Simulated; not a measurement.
## Optical response of a layer of CdHOF (model structure)

Aim: how much light one layer of CdHOF (model structure) absorbs, and at which energies. The cell was made here by substitution or stacking, whether or not such a phase is known.

Main program and level: unnamed code; DFT, PBE, plane-wave PAW, default files, scalar-relativistic, independent-particle optical response without local fields.

This is a report of a sequence of runs, with most program output left out.

### Step 1. Starting point

The cell holds 4 atoms: 1 Cd, 1 F, 1 O and 1 H. Cell: a = 3.232 Å, b = 3.232 Å, c = 29.876 Å, α = 90.0°, β = 90.0°, γ = 60.0°. All Cl replaced by F in a single layer of CdHClO. Vacuum lies along c. The height across the vacuum is the one that the program set for its solve, not the one typed.

Coordinates:

```cif
data_structure
_symmetry_space_group_name_H-M 'P 1'
_symmetry_Int_Tables_number 1
_cell_length_a 3.2321
_cell_length_b 3.2321
_cell_length_c 29.8758
_cell_angle_alpha 90.000
_cell_angle_beta 90.000
_cell_angle_gamma 60.000
_cell_volume 270.28
loop_
_atom_site_label
_atom_site_type_symbol
_atom_site_fract_x
_atom_site_fract_y
_atom_site_fract_z
_atom_site_occupancy
Cd1 Cd 0.00000 0.00000 0.32429 1
F2 F 0.33333 0.33333 0.27458 1
O3 O 0.66667 0.66667 0.34884 1
H4 H 0.66667 0.66667 0.37627 1
```

### Step 2. Relaxation

Spectra hang on bond lengths, so the cell is first brought to its minimum.

This step: DFT, PBE, plane-wave PAW, default files, scalar-relativistic, relaxation.

Contents of input.yaml:

```yaml
crystal:
  lattice:
    - [3.2320758, 0.0, 0.0]
    - [1.6160379, 2.79905975, 0.0]
    - [0.0, 0.0, 19.44460935]
  atoms:
    - { symbol: Cd, position: [0.0, 0.0, 0.49826459] }
    - { symbol: F, position: [0.33333333, 0.33333333, 0.42188363] }
    - { symbol: O, position: [0.66666667, 0.66666667, 0.5359841] }
    - { symbol: H, position: [0.66666667, 0.66666667, 0.57811637] }
  periodic: [true, true, false]
kpoints:
  mp_grid: { grid: [9, 9, 1] }
scf:
  occupations: { method: fermi_dirac, width: 0.05 }
hamiltonian:
  xc: pbe
  pseudopotentials: { kind: paw }
output:
  forces: true
  stress: true
relax:
  f_tol: 0.02
  max_steps: 50
  cell: {}
```

The run is started by

```bash
dft run input.yaml --threads 4 --pin off --max-ram 8192MiB --backend cpu --events-out ev --progress --plain --runs-dir out
```

Wall time 19 s (4 threads of Arm Neoverse V2, shared host); peak memory 0.56 GiB.

With the open boundary the program solves in a cell lengthened to 29.9 Å along the normal; volumes below are of that cell.

Relaxation path:

```csv
step,energy less that of the first step (eV),largest force component (eV/Å),volume (Å³)
1,0.0000,12.6103,270.28
2,-2.0646,2.7341,280.52
3,-2.5857,0.5518,298.61
4,-2.6350,0.2713,311.89
5,-2.6329,0.5070,316.53
6,-2.6364,0.0520,315.79
7,-2.6363,0.0016,315.93
8*,-2.7177,0.0143,315.93
9,-2.7270,0.0457,323.94
10,-2.7258,0.0182,328.47
11*,-2.7352,0.0188,328.47
12,-2.7349,0.0106,329.11
13*,-2.7352,0.0105,329.11
```

Relaxation steps marked * repeat the geometry before them on a plane-wave basis chosen anew for their cell, so energy and pressure can jump there.

Forces are held to the 6 operations that the run works with; a distortion that breaks them can't arise in this run.

```csv
cell as run,before,after,change
a (Å),3.232,3.567,+10.3 %
b (Å),3.232,3.567,+10.3 %
```

The atoms that moved most (Å, along periodic axes as changes of fractional coordinates times the final cell, across vacuum about the mean position):

```csv
atom,dx,dy,dz,length
Cd1,0.000,0.000,-0.326,0.326
H4,0.000,0.000,0.165,0.165
F2,0.000,0.000,0.145,0.145
O3,0.000,0.000,0.016,0.016
```

Final coordinates:

```xyz
4
Lattice="3.5665 0.0000 0.0000 1.7833 3.0887 0.0000 0.0000 0.0000 29.8758" Properties=species:S:1:pos:R:3
Cd    0.0000    0.0000    9.3624
F     1.7833    1.0296    8.3485
O     3.5665    2.0591   10.4381
H     3.5665    2.0591   11.4060
```

The relaxation ends with a largest force component of 0.010 eV/Å.

### Step 3. Ground state and bands

The self-consistent density comes first; it also tells whether there is a gap, which decides the occupations and the need for a Drude term.

This step: DFT, PBE, plane-wave PAW, default files, scalar-relativistic, ground state.

Contents of input.yaml:

```yaml
crystal:
  lattice:
    - [3.5665019487, 0.0, 0.0]
    - [1.7832509744, 3.0886812902, 0.0]
    - [0.0, 0.0, 29.875769194]
  atoms:
    - { symbol: Cd, position: [0.0, 0.0, 0.3133789582] }
    - { symbol: F, position: [0.3333333333, 0.3333333333, 0.2794421278] }
    - { symbol: O, position: [0.6666666667, 0.6666666667, 0.3493847546] }
    - { symbol: H, position: [0.6666666667, 0.6666666667, 0.3817825341] }
  periodic: [true, true, false]
kpoints:
  mp_grid: { grid: [9, 9, 1] }
  band_path:
    path:
      - [0.0, 0.0, 0.0]
      - [0.0, -0.5, 0.0]
      - [0.33333333, -0.33333333, 0.0]
      - [0.0, 0.0, 0.0]
    npoints: 20
scf:
  occupations: { method: fermi_dirac, width: 0.05 }
  n_extra_bands: 8
hamiltonian:
  xc: pbe
  pseudopotentials: { kind: paw }
output:
  forces: true
  stress: true
  populations: true
  write_bands: true
  write_density: true
  write_potential: true
  elf: true
  volumetric_format: npy
```

Wall time 6.8 s (4 threads); peak memory 0.7 GiB.

Numbers from this step:

```
free energy                  : -9646.5500 eV
Fermi energy                 : -5.010 eV
gap by band count            : 2.751 eV
electrons                    : 34
symmetry operations          : 6
gap on the k-mesh            : 2.751 eV
gap on the path              : 2.751 eV
least direct gap on the path : 2.751 eV
```

There is a gap, 2.75 eV on the path, so no carriers' term is needed. The cell is left with forces up to 0.01 eV/Å after its relaxation.

Electronic bands along the path, in eV, zero at the Fermi level; v1 is the highest filled band, c1 the lowest empty one:

```csv
point,v4,v3,v2,v1,c1,c2,c3,c4
Γ,-2.86,-2.86,-1.43,-1.43,1.32,2.97,3.67,4.55
halfway,-3.12,-2.98,-2.27,-1.52,2.80,3.97,4.64,5.56
M,-3.67,-3.52,-2.53,-1.52,4.95,5.70,6.29,7.32
halfway,-3.60,-3.30,-2.60,-1.77,5.29,5.92,6.56,7.70
K,-3.44,-3.09,-2.90,-1.93,5.75,6.26,7.27,7.54
halfway,-3.30,-2.91,-2.30,-1.69,3.19,4.28,4.96,5.88
Γ,-2.86,-2.86,-1.43,-1.43,1.32,2.97,3.67,4.55
```

Electrostatic potential energy in the ca plane at fractional y = 0.667, with atoms of O and H within 0.2 Å of it. With pseudopotentials it is smooth inside the atoms' cores, unlike the true potential.

Values in eV, 5 rows by 16 columns, each cell a mean:
```
  2   2   2   2   2   1   0  -3  -9  -7  -3  -2  -2  -2  -2  -2
  2   2   2   2   2   1   0  -1 -21 -23  -7  -2  -2  -2  -2  -2
  2   2   2   2   2   1   0  -3 -10  -8  -3  -2  -2  -2  -2  -2
  2   2   2   2   2   1  -1  -8  -4  -1  -1  -2  -2  -2  -2  -2
  2   2   2   2   2   1  -1  -8  -4  -1  -1  -2  -2  -2  -2  -2
```
Atoms in or near the plane, at fractional coordinates: O at (0.35, 0.67), H at (0.38, 0.67).

Valence density in the ca plane at fractional y = 0.667, with atoms of O and H within 0.2 Å of it. It is the smooth field of the valence electrons, not physical close to the nuclei.

Values in e/Å³, 5 rows by 16 columns, each cell a mean:
```
0.0 0.0 0.0 0.0 0.0 0.0 0.0 0.1 1.1 0.5 0.0 0.0 0.0 0.0 0.0 0.0
0.0 0.0 0.0 0.0 0.0 0.0 0.0 0.1 4.3 2.4 0.1 0.0 0.0 0.0 0.0 0.0
0.0 0.0 0.0 0.0 0.0 0.0 0.0 0.1 1.2 0.6 0.0 0.0 0.0 0.0 0.0 0.0
0.0 0.0 0.0 0.0 0.0 0.0 0.2 0.3 0.2 0.0 0.0 0.0 0.0 0.0 0.0 0.0
0.0 0.0 0.0 0.0 0.0 0.0 0.2 0.3 0.2 0.0 0.0 0.0 0.0 0.0 0.0 0.0
```
Atoms in or near the plane, at fractional coordinates: O at (0.35, 0.67), H at (0.38, 0.67).

### Step 4. Spectrum

The spectrum is a sum over vertical transitions between filled and empty bands at the fixed density, so many empty bands are needed.

This step: DFT, PBE, plane-wave PAW, default files, scalar-relativistic, independent-particle optical response without local fields.

input.yaml, the sections that differ from step 3:

```yaml
kpoints:
  mp_grid: { grid: [9, 9, 1] }
scf:
  occupations: { method: fixed }
output:
  optics:
    e_range: [0, 15]
    de: 0.05
    sigma: 0.1
    nscf_kmesh: { grid: [15, 15, 1] }
    bands: { spectra_wanted_up_to: 15 }
# crystal, hamiltonian: as in step 3
```

The job ended after 41 s (4 threads; peak memory 1.2 GiB; 2.6 min of CPU time).

Numbers from this step:

```
static polarisability along x                         : 0.8137 Å
onset (0.5 % absorbance, or the direct gap if higher) : 2.788 eV
strongest absorbance peak                             : 13.87 eV
peak absorbance                                       : 6.828 %
least direct gap on the mesh                          : 2.752 eV
bands summed                                          : 65
spectra valid up to                                   : 20.87 eV
program's estimate of the k-sum error in Im epsilon   : 0.09 %
electrons in the f-sum                                : 8.585
```

The absorbance of the free sheet, E ∥ x or y has structure finer than the step of the table below, so its rows give means over 0.5 eV, whole bins alone (the curve runs from 0 to 15 eV). Peaks (eV: height): 9.10: 5.31, 10.60: 5.24, 11.35: 5.20, 12.10: 5.32, 13.00: 4.92, 13.85: 6.79.

The absorbance of the free sheet, E ∥ x or y by photon energy; means over each step:

```csv
photon energy (eV),"absorbance of the free sheet, E ∥ x or y (%)"
2.0,0
2.5,0.0408
3.0,0.657
3.5,0.647
4.0,0.859
4.5,1.92
5.0,1.68
5.5,1.55
6.0,2.37
6.5,2.63
7.0,2.79
7.5,2.91
8.0,3.22
8.5,4.52
9.0,4.91
9.5,3.61
10.0,3.09
10.5,4.71
11.0,4.08
11.5,4.38
12.0,4.34
12.5,3.88
13.0,4.35
13.5,4.03
14.0,5.93
14.5,4.79
```

The Im polarisability per area, E ∥ x or y has structure finer than the step of the table below, so its rows give means over 0.25 eV, whole bins alone (the curve runs from 0 to 15 eV). Peaks (eV: height): 4.300: 0.762, 8.450: 0.973, 9.100: 0.968, 10.600: 0.820, 11.350: 0.759, 12.100: 0.730, 13.850: 0.827.

Table of Im polarisability per area, E ∥ x or y by photon energy; means over each step:

```csv
photon energy (eV),"Im polarisability per area, E ∥ x or y (Å)"
2.25,0
2.50,0.00274
2.75,0.201
3.00,0.367
3.25,0.324
3.50,0.292
3.75,0.268
4.00,0.274
4.25,0.642
4.50,0.685
4.75,0.597
5.00,0.536
5.25,0.492
5.50,0.445
5.75,0.469
6.00,0.671
6.25,0.678
6.50,0.679
6.75,0.581
7.00,0.664
7.25,0.660
7.50,0.629
7.75,0.595
8.00,0.652
8.25,0.771
8.50,0.921
8.75,0.853
9.00,0.930
9.25,0.766
9.50,0.662
9.75,0.484
10.00,0.489
10.25,0.594
10.50,0.781
10.75,0.693
11.00,0.590
11.25,0.679
11.50,0.647
11.75,0.472
12.00,0.634
12.25,0.559
12.50,0.517
12.75,0.506
13.00,0.593
13.25,0.487
13.50,0.465
13.75,0.673
14.00,0.725
14.25,0.584
14.50,0.534
14.75,0.553
```

Re polarisability per area, E ∥ x or y against photon energy:

```csv
photon energy (eV),"Re polarisability per area, E ∥ x or y (Å)"
0.0,0.814
0.5,0.819
1.0,0.834
1.5,0.863
2.0,0.917
2.5,1.05
3.0,1.01
3.5,0.928
4.0,1.08
4.5,0.830
5.0,0.715
5.5,0.736
6.0,0.827
6.5,0.612
7.0,0.641
7.5,0.558
8.0,0.659
8.5,0.460
9.0,0.327
9.5,0.123
10.0,0.322
10.5,0.351
11.0,0.212
11.5,0.0136
12.0,0.288
12.5,0.204
13.0,0.163
13.5,0.216
14.0,0.00214
14.5,0.0345
15.0,0.0385
```

### Step 5. Static response with local fields

Perturbation theory gives the static response with local fields and the functional's kernel, and it needs no empty bands.

This step: DFT, PBE, plane-wave PAW, default files, scalar-relativistic, static field response by perturbation theory with local fields.

Edit input.yaml of step 4 so:

```diff
@@ -18,8 +18,2 @@
   pseudopotentials: { kind: paw }
-output:
-  optics:
-    e_range: [0, 15]
-    de: 0.05
-    sigma: 0.1
-    nscf_kmesh: { grid: [15, 15, 1] }
-    bands: { spectra_wanted_up_to: 15 }
+dielectric: {}
```

Wall time 31 s (4 threads); peak memory 1.2 GiB.

Read-outs, printed or worked out from the files:

| Property | Result |
| --- | --- |
| static polarisability along x | 0.7864 Å |

Polarisability per area with local fields (Å):

```
0.7864 0.0000 0.0000
0.0000 0.7864 0.0000
0.0000 0.0000 0.2305
```

Diagonal elements. Born, by row:

```csv
atom,Z*xx (e),Z*yy (e),Z*zz (e)
Cd1,2.544,2.544,0.686
F2,-1.288,-1.288,-0.385
O3,-1.47,-1.47,-0.341
H4,0.214,0.214,0.04
```

The principal values of the polarisability per area with local fields are 0.2305, 0.7864 and 0.7864 Å.

### Step 6. Results

- gap on the path: 2.75 eV
- least direct gap on the path: 2.75 eV
- static polarisability along x: 0.814 Å
- onset (0.5 % absorbance, or the direct gap if higher): 2.79 eV
- strongest absorbance peak: 13.9 eV
- peak absorbance: 6.83 %
- static polarisability along x (static response with local fields): 0.786 Å

In words: At this level (PBE, independent particles) the CdHOF sheet has a static in-plane polarisability of 0.81 Å (0.79 Å with local fields) and absorbs 0.0 % of green light at normal incidence. The gap on the path is direct, 2.75 eV. In the base run the highest peak of the absorbance is 6.8 % of normally incident light, at 13.87 eV (E ∥ x, up to 15 eV). With local fields and the functional's kernel the static response is 0.786 against 0.814 for independent particles (-3 %). In the base spectrum excitons and phonon-assisted transitions are missing, and so are local fields; PBE gaps are as a rule too small, which pulls the onset down and the polarisability up. In the base run ε includes the program's bounded estimate of what the bands above those summed add. In the base run the cell is 29.9 Å high, and the in-plane polarisability is (ε − 1) times that height over 4π; a run in another cell uses its own height.

[Logs are printed without paths, hosts, clocks, repeated set-up lines and the standing remarks that a program may print on its own settings, such as how far it seeks lower states.]

[Hosts, paths, dates, database ids (printed as entryN), source tags and the programs' standing remarks are cut or masked in the printed files.]
